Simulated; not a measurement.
# Li2H2Pt (model structure): what the settings do to the optical spectrum, part 2 of 2

Settings are changed, step by step, from a base run on Li2H2Pt (model structure). The cell was made here by substitution or stacking, whether or not such a phase is known.

DFT, PBE, plane-wave PAW, default files, scalar-relativistic, independent-particle optical response without local fields.

So far. Step 4 (Open boundary along the normal): The strongest peak stays at 10.9 eV, at 2.0 times the base run's time. Step 5 (Spin-orbit coupling): The strongest peak goes from 10.9 to 10.7 eV, at 15 times the base run's time.

## (7) Biaxial strain, x +2.0 %, y +2.0 % (continued)

The absorbance of the free sheet has structure finer than the step of the table below, so its rows give means over 0.5 eV, whole bins alone (the curve runs from 0.3 to 20 eV). Peaks (eV: height): base run 0.45: 14.1, 7.60: 10.9, 8.60: 8.43, 10.85: 23.4, 16.50: 7.29; biaxial strain, x +2.0 %, y +2.0 % 0.55: 14.5, 7.40: 11.5, 8.45: 8.67, 10.65: 23.5, 15.65: 6.94.

The runs together. Absorbance of the free sheet against photon energy; means over each step:

| photon energy (eV) | base run (%) | biaxial strain, x +2.0 %, y +2.0 % (%) |
| --- | --- | --- |
| 1.0 | 4.71 | 5.23 |
| 1.5 | 2.09 | 2.09 |
| 2.0 | 0.835 | 0.838 |
| 2.5 | 0.557 | 0.611 |
| 3.0 | 0.754 | 0.816 |
| 3.5 | 1.03 | 1.06 |
| 4.0 | 2.26 | 2.02 |
| 4.5 | 1.66 | 1.56 |
| 5.0 | 1.70 | 1.63 |
| 5.5 | 1.92 | 1.94 |
| 6.0 | 2.31 | 2.04 |
| 6.5 | 2.05 | 2.19 |
| 7.0 | 3.17 | 3.59 |
| 7.5 | 7.42 | 7.87 |
| 8.0 | 6.19 | 6.18 |
| 8.5 | 7.34 | 6.43 |
| 9.0 | 5.23 | 5.32 |
| 9.5 | 5.90 | 6.41 |
| 10.0 | 7.10 | 7.25 |
| 10.5 | 8.87 | 13.8 |
| 11.0 | 15.3 | 9.60 |
| 11.5 | 8.02 | 5.64 |
| 12.0 | 4.76 | 4.24 |
| 12.5 | 4.91 | 5.03 |
| 13.0 | 5.01 | 4.45 |
| 13.5 | 4.50 | 4.76 |
| 14.0 | 4.83 | 4.00 |
| 14.5 | 4.07 | 4.18 |
| 15.0 | 4.60 | 4.86 |
| 15.5 | 5.96 | 6.27 |
| 16.0 | 6.12 | 6.03 |
| 16.5 | 6.72 | 5.08 |
| 17.0 | 5.24 | 4.37 |
| 17.5 | 4.14 | 3.48 |
| 18.0 | 3.57 | 3.06 |
| 18.5 | 3.10 | 3.12 |
| 19.0 | 3.25 | 2.95 |
| 19.5 | 3.31 | 3.74 |

The strongest peak goes from 10.9 to 10.7 eV, at about the same cost.

## (8) Line width, 0.3 eV

The broadening is typed; it stands in for lifetimes and for the finite mesh, and it sets peak heights.

Contents of input.yaml:

```yaml
crystal:
  lattice:
    - [3.1343043553, 0.0, 0.0]
    - [3.1343043553, 3.1343043553, 0.0]
    - [0.0, 0.0, 18.35]
  atoms:
    - { symbol: Pt, position: [0.0, 0.0, 0.5] }
    - { symbol: Li, position: [0.0, 0.5, 0.4258411826] }
    - { symbol: Li, position: [0.0, 0.5, 0.5741588174] }
    - { symbol: H, position: [0.0, 0.0, 0.4087687843] }
    - { symbol: H, position: [0.0, 0.0, 0.5912312157] }
kpoints:
  mp_grid: { grid: [16, 16, 1] }
scf:
  occupations: { method: fermi_dirac, width: 0.05 }
hamiltonian:
  xc: pbe
  pseudopotentials: { kind: paw }
output:
  optics:
    e_range: [0, 20]
    de: 0.05
    sigma: 0.3
    drude_damping: 0.03
    nscf_kmesh: { grid: [22, 22, 1] }
    bands: { spectra_wanted_up_to: 20 }
```

Launch:

```bash
> dft run input.yaml --threads 4 --pin off --max-ram 8192MiB --backend cpu --events-out ev --progress --plain --runs-dir out
```

Numbers of over 12 decimals in the logs are rounded to 6 here.

What it wrote:

```text
[...]
Crystal: 5 atoms, lattice volume = 180.268 Å³
Basis set: ecut = 420 eV, 3557 PW (Γ)
Bands: 18, of which v1, the nominal top of the filled ones, is band 13 counted from 1 (12 counted from 0)
[...]
k-points: 45 of 256
[...]
SCF 1 converged in 9 iterations: F = -12966.372187 eV  dr2 = 1.03e-13
[...]
SCF converged after 9 iterations
Free energy (F): -12966.372187 eV
[...]
Fermi energy:    1.013301 eV
[...]
(head of the table of spectra)
# intraband_term = drude
# n_periodic_directions = 2
[...]
# eps1_interband_at_0_completed(xx yy zz) = 42.512042 42.512042 2.351316
# k_sum = mesh_cells
# eps2_relative_error = 0.0002
# drude_weight_relative_error = 0.0068
# eps1_interband_at_0_relative_error = 0.0037
# f_sum_interband_n_eff(xx yy zz) = 16.178404 16.178404 17.821319
# f_sum_interband_n_eff_momentum_only(xx yy zz) = 11.044481 11.044481 11.985399
# fermi_ev = 1.041969
# fermi_mp_grid = 22 22 1
# fermi_mp_shift = 0 0 0
# occupation_method = fermi_dirac
# smearing_width_ev = 5e-2
# drude_damping_ev = 3e-2
[...]
# drude_plasma_energy_ev(xx yy zz) = 2.889836 2.889836 0.000000
# f_sum_intraband_n_eff(xx yy zz) = 1.091818 1.091818 0.000000
# f_sum_n_eff(xx yy zz) = 17.270222 17.270222 17.821319 of n_electrons = 26.000000
```

Run time: 35 s. Hardware: 4 threads of Intel Xeon Platinum 8488C (Sapphire Rapids), shared host; peak memory 1.9 GiB; 2.3 min of CPU time.

Read-outs, printed or worked out from the files:

| Property | Result |
| --- | --- |
| strongest absorbance peak | 10.90 eV |
| peak absorbance | 14.97 % |
| bands summed | 89 |
| spectra valid up to | 29.17 eV |
| program's estimate of the k-sum error in Im epsilon | 0.02 % |
| electrons in the f-sum | 17.27 |

The absorbance of the free sheet has structure finer than the step of the table below, so its rows give means over 0.5 eV, whole bins alone (the curve runs from 0.3 to 20 eV). Peaks (eV: height): base run 0.45: 14.1, 7.60: 10.9, 8.60: 8.43, 10.85: 23.4, 16.50: 7.29; line width, 0.3 eV 0.50: 11.0, 7.65: 7.58, 10.90: 15.0, 16.35: 6.71.

The runs together. Table of absorbance of the free sheet by photon energy; means over each step:

| photon energy (eV) | base run (%) | line width, 0.3 eV (%) |
| --- | --- | --- |
| 1.0 | 4.71 | 5.56 |
| 1.5 | 2.09 | 2.52 |
| 2.0 | 0.835 | 0.953 |
| 2.5 | 0.557 | 0.609 |
| 3.0 | 0.754 | 0.751 |
| 3.5 | 1.03 | 1.17 |
| 4.0 | 2.26 | 2.02 |
| 4.5 | 1.66 | 1.74 |
| 5.0 | 1.70 | 1.67 |
| 5.5 | 1.92 | 1.98 |
| 6.0 | 2.31 | 2.25 |
| 6.5 | 2.05 | 2.18 |
| 7.0 | 3.17 | 3.47 |
| 7.5 | 7.42 | 6.69 |
| 8.0 | 6.19 | 6.71 |
| 8.5 | 7.34 | 6.83 |
| 9.0 | 5.23 | 5.66 |
| 9.5 | 5.90 | 5.96 |
| 10.0 | 7.10 | 7.16 |
| 10.5 | 8.87 | 10.3 |
| 11.0 | 15.3 | 13.8 |
| 11.5 | 8.02 | 8.34 |
| 12.0 | 4.76 | 5.03 |
| 12.5 | 4.91 | 4.92 |
| 13.0 | 5.01 | 4.96 |
| 13.5 | 4.50 | 4.63 |
| 14.0 | 4.83 | 4.70 |
| 14.5 | 4.07 | 4.18 |
| 15.0 | 4.60 | 4.67 |
| 15.5 | 5.96 | 5.77 |
| 16.0 | 6.12 | 6.26 |
| 16.5 | 6.72 | 6.50 |
| 17.0 | 5.24 | 5.30 |
| 17.5 | 4.14 | 4.21 |
| 18.0 | 3.57 | 3.55 |
| 18.5 | 3.10 | 3.19 |
| 19.0 | 3.25 | 3.22 |
| 19.5 | 3.31 | 3.43 |

The strongest peak stays at 10.9 eV, at about the same cost.

## (9) Runs side by side

Missteps, static runs and runs along another axis are left out of this table.

Times are for 4 threads of Intel Xeon Platinum 8488C (Sapphire Rapids), shared host. The series side by side:

| no. | run | strongest absorbance peak (eV) | time | memory (GiB) |
| --- | --- | --- | --- | --- |
| 1 | spectrum | 10.86 | 40 s | 1.9 |
| 2 | open boundary along the normal | 10.90 | 79 s | 3.0 |
| 3 | spin-orbit coupling | 10.68 | 9.9 min | 3.6 |
| 4 | biaxial strain, x +2.0 %, y +2.0 % | 10.67 | 43 s | 1.9 |
| 5 | line width, 0.3 eV | 10.90 | 35 s | 1.9 |

## (10) Summary of results

| Item | Value |
| --- | --- |
| strongest absorbance peak | 10.9 eV |
| peak absorbance | 23.4 % |

In the base run the highest peak of the absorbance, the carriers’ rise at the lowest energies apart, is 23.4 % of normally incident light, at 10.86 eV (E ∥ x, up to 20 eV). The carriers' damping of 0.03 eV is typed, not computed; it shapes the response at the lowest energies. Spin-orbit coupling is left out of the base run although heavy atoms are present. In the base run the cell is 18.4 Å high, and the in-plane polarisability is (ε − 1) times that height over 4π; a run in another cell uses its own height. The Fermi-Dirac width of 0.05 eV acts as an electron temperature of 580 K in the carriers' term.

[Logs are printed without paths, hosts, clocks, repeated set-up lines and the standing remarks that a program may print on its own settings, such as how far it seeks lower states.]

[Hosts, paths, dates, database ids (printed as entryN), source tags and the programs' standing remarks are cut or masked in the printed files.]
